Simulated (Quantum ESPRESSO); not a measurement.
# Inequivalent k-points of a Γ-centred 4×4×4 mesh for spinel Si₃N₄

The cost of a ground-state calculation on a crystal is close to proportional to the number of k-points at which the electronic states must be solved. Symmetry makes many points of a regular mesh equivalent, so the useful number is the count of inequivalent ones. We find it here for the cubic spinel phase of silicon nitride, with 14 atoms in the primitive cell and space group $Fd\bar{3}m$.

## From band symmetry to a count

For every point operation $R$ of the crystal, the band energies obey

$$E_n(R\mathbf{k})=E_n(\mathbf{k}).$$

In a non-magnetic crystal, time reversal adds $E_n(-\mathbf{k})=E_n(\mathbf{k})$. The group $G$ that acts on k-space is therefore the point group with inversion added, the Laue group. The fractional translations of screw axes and glide planes do not move $\mathbf{k}$, so these operations count like their point parts.

Two k-points that differ by a reciprocal-lattice vector are the same point; we write this as $\equiv$. The images of one point under $G$ form an orbit, and $N_{irr}$ is the number of orbits. An orbit has at most $|G|$ members, so a mesh of $N$ points obeys

$$N_{irr}\ge \frac{N}{|G|}.$$

Equality would require every point to be general. Points on axes and mirror planes have fewer images, as do points on zone faces that an operation returns to themselves modulo a reciprocal-lattice vector.

For the exact count, consider all pairs $(R,\mathbf{k})$ with $R\mathbf{k}\equiv\mathbf{k}$. A point whose orbit has $s$ members is left in place by $|G|/s$ operations, so each orbit contributes $|G|$ pairs in all. Counting the same pairs operation by operation gives Burnside's lemma,

$$N_{irr}=\frac{1}{|G|}\sum_{R\in G}F(R),$$

where $F(R)$ is the number of mesh points that $R$ leaves in place. The lemma is exact provided that $G$ maps the mesh onto itself. A Γ-centred mesh with equal divisions satisfies this, because it is the reciprocal lattice reduced in scale.

## The mesh and the rough division

| quantity | symbol | value | unit | origin |
| --- | --- | --- | --- | --- |
| divisions along reciprocal vector 1 | $n_1$ | 4 | – | setting of the run |
| divisions along reciprocal vector 2 | $n_2$ | 4 | – | setting of the run |
| divisions along reciprocal vector 3 | $n_3$ | 4 | – | setting of the run |
| order of the point group | $∣P∣$ | 48 | – | from the space group |
| order of the group acting on k (point group with k → −k added) | $∣G∣$ | 48 | – | from the space group |
| mesh points with k ≡ −k | $F(I)$ | 8 | – | 2 for each even division and 1 for each odd one, multiplied |

The crystal already has an inversion centre, so time reversal does not enlarge the group. The mesh contains

$$N=n_1n_2n_3=4\times4\times4=64$$

points, and the rough division gives

$$\frac{N}{|G|}=\frac{64}{48}=1.33.$$

As a count must be a whole number, this bound says only that at least two points are needed.

## Counting the fixed points

We write $\mathbf{k}=(m_1\mathbf{b}_1+m_2\mathbf{b}_2+m_3\mathbf{b}_3)/4$, with the integers $m_i$ taken modulo 4. The primitive vectors are $\mathbf{a}_1=\tfrac{a}{2}(0,1,1)$, $\mathbf{a}_2=\tfrac{a}{2}(1,0,1)$ and $\mathbf{a}_3=\tfrac{a}{2}(1,1,0)$. One operation from each of four kinds then acts on $(m_1,m_2,m_3)$ as follows:

- mirror exchanging $x$ and $y$: $(m_2,\,m_1,\,m_3)$
- mirror reversing $z$: $(m_3-m_2,\;m_3-m_1,\;m_3)$
- threefold rotation about a body diagonal: $(m_2,\,m_3,\,m_1)$
- fourfold rotation about $z$: $(m_2,\;m_2-m_3,\;m_2-m_1)$

Reversing all three signs turns the mirrors into twofold rotations and the other two into rotoinversions. Other operations of the same type have the same number of fixed points.

The first mirror requires $m_1=m_2$, with $m_3$ free, which leaves $4\times4=16$ points. The second requires $m_3\equiv m_1+m_2$ and also leaves 16. Inversion requires $2m_i\equiv0$, so each $m_i$ is 0 or 2 and $F(I)=2\times2\times2=8$. The remaining entries follow in the same way.

operations of G on this mesh, gathered by kind and by the number of mesh points that each leaves in place (from the rotation matrices in the basis of the cell: F counts the solutions of (Rᵀ − 1)k = integer vector on the mesh):

| kind of operation | number of operations | fixed points F of each | product |
| --- | --- | --- | --- |
| identity | 1 | 64 | 64 |
| mirror | 9 | 16 | 144 |
| inversion | 1 | 8 | 8 |
| twofold rotation | 9 | 8 | 72 |
| fourfold rotation | 6 | 4 | 24 |
| fourfold rotoinversion | 6 | 4 | 24 |
| threefold rotation | 8 | 4 | 32 |
| threefold rotoinversion | 8 | 2 | 16 |

The products add up to

$$\sum_R F(R)=64+144+8+72+24+24+32+16=384,$$

and hence

$$N_{irr}=\frac{384}{48}=8.$$

The eight points can be named. In cubic axes and units of $2\pi/a$, representatives are $(0,0,0)$, $(\tfrac12,0,0)$, $(1,0,0)$, $(\tfrac12,\tfrac12,0)$, $(1,\tfrac12,0)$, $(\tfrac14,\tfrac14,\tfrac14)$, $(\tfrac12,\tfrac12,\tfrac12)$ and $(\tfrac34,\tfrac14,\tfrac14)$. Each has a zero component or two equal components, so each lies on a mirror plane. This mesh contains no general point at all.

## What the symmetry saves

The saving against the full mesh is

$$\frac{N}{N_{irr}}=\frac{64}{8}=8.00,$$

which is a share

$$\eta=\frac{8.00}{48}=0.17$$

of the ideal factor $|G|$.

If displaced atoms removed every point operation but left time reversal, the group would contain only the identity and $\mathbf{k}\to-\mathbf{k}$. The lemma then gives

$$N_{TR}=\frac{N+F(I)}{2}=\frac{64+8}{2}=36.$$

Should the equivalence of $\mathbf{k}$ and $-\mathbf{k}$ be lost too, as some magnetic orders can cause, all 64 points would be needed.

| step | symbol | value | unit |
| --- | --- | --- | --- |
| points in the mesh | $N$ | 64 | – |
| rough estimate | $N/∣G∣$ | 1.33 | – |
| sum of the products | $\sum_R F(R)$ | 384 | – |
| irreducible k-points | $N_{irr}$ | 8 | – |
| saving against the full mesh | $N/N_{irr}$ | 8.00 | – |
| share of the ideal saving that is reached | $\eta$ | 0.17 | – |
| count with time reversal alone | $N_{TR}$ | 36 | – |

## Comparison with the program's reduction

The reference is the number of points to which a density-functional program reduced the same mesh. Starting structures of one or more of the runs came from the Materials Project.

| quantity | this estimate | held against | unit | estimate less reference |
| --- | --- | --- | --- | --- |
| irreducible k-points, against the number that the program reduced the mesh to | 8 | 8 (a) | – | 0 |
| rough estimate, against the same number | 1.33 | 8 (a) | – | −6.67 (factor 0.17) |

(a) Full calculation: Quantum ESPRESSO 7.5, DFT, PBE, plane waves, norm-conserving pseudopotentials.

The exact count agrees with the program's. Both rest on the same symmetry argument, so the agreement checks the bookkeeping; it does not test the density functional. It also shows that the atomic positions used in the run were symmetric enough for the program to reduce the mesh as the ideal crystal allows.

The rough division is too low by 6.67 points. Its error comes entirely from treating special points as general, and the mirrors make the largest contribution: 144 of the 384 fixed points, against 64 from the identity. On a mesh with $n$ divisions each way, a mirror fixes $n^2=N^{2/3}$ points, so the nine mirrors together contribute $9/n$ times as much as the identity. The rough division therefore becomes good only when $n$ is well above nine. For a mesh as coarse as this one, the fixed points have to be counted.

## A neighbouring count

The same lemma gives the number of inequivalent ways to replace a chosen number of silicon atoms in the cell by another element. The operations then act on atomic sites, and $F(R)$ counts the arrangements that each leaves unchanged. Since fractional translations do move atoms, that count would test the screw axes, glide planes and site positions of the spinel structure, to which the k-point count is blind.

Wall times in the study that this comes from, which may hold more runs than are used here (Quantum ESPRESSO's pw.x, PBE, Si3N4, 14 atoms, k-mesh 4×4×4, cutoff 72 Ry), all on 8 MPI ranks of Arm Neoverse V2, shared host:

| run | bands | wall time |
| --- | --- | --- |
| SCF | – | 11 s |
| states at fixed density | 384 | 55 s |

Each time is that of one step. Some steps read the files of earlier runs, which need not all be listed here.
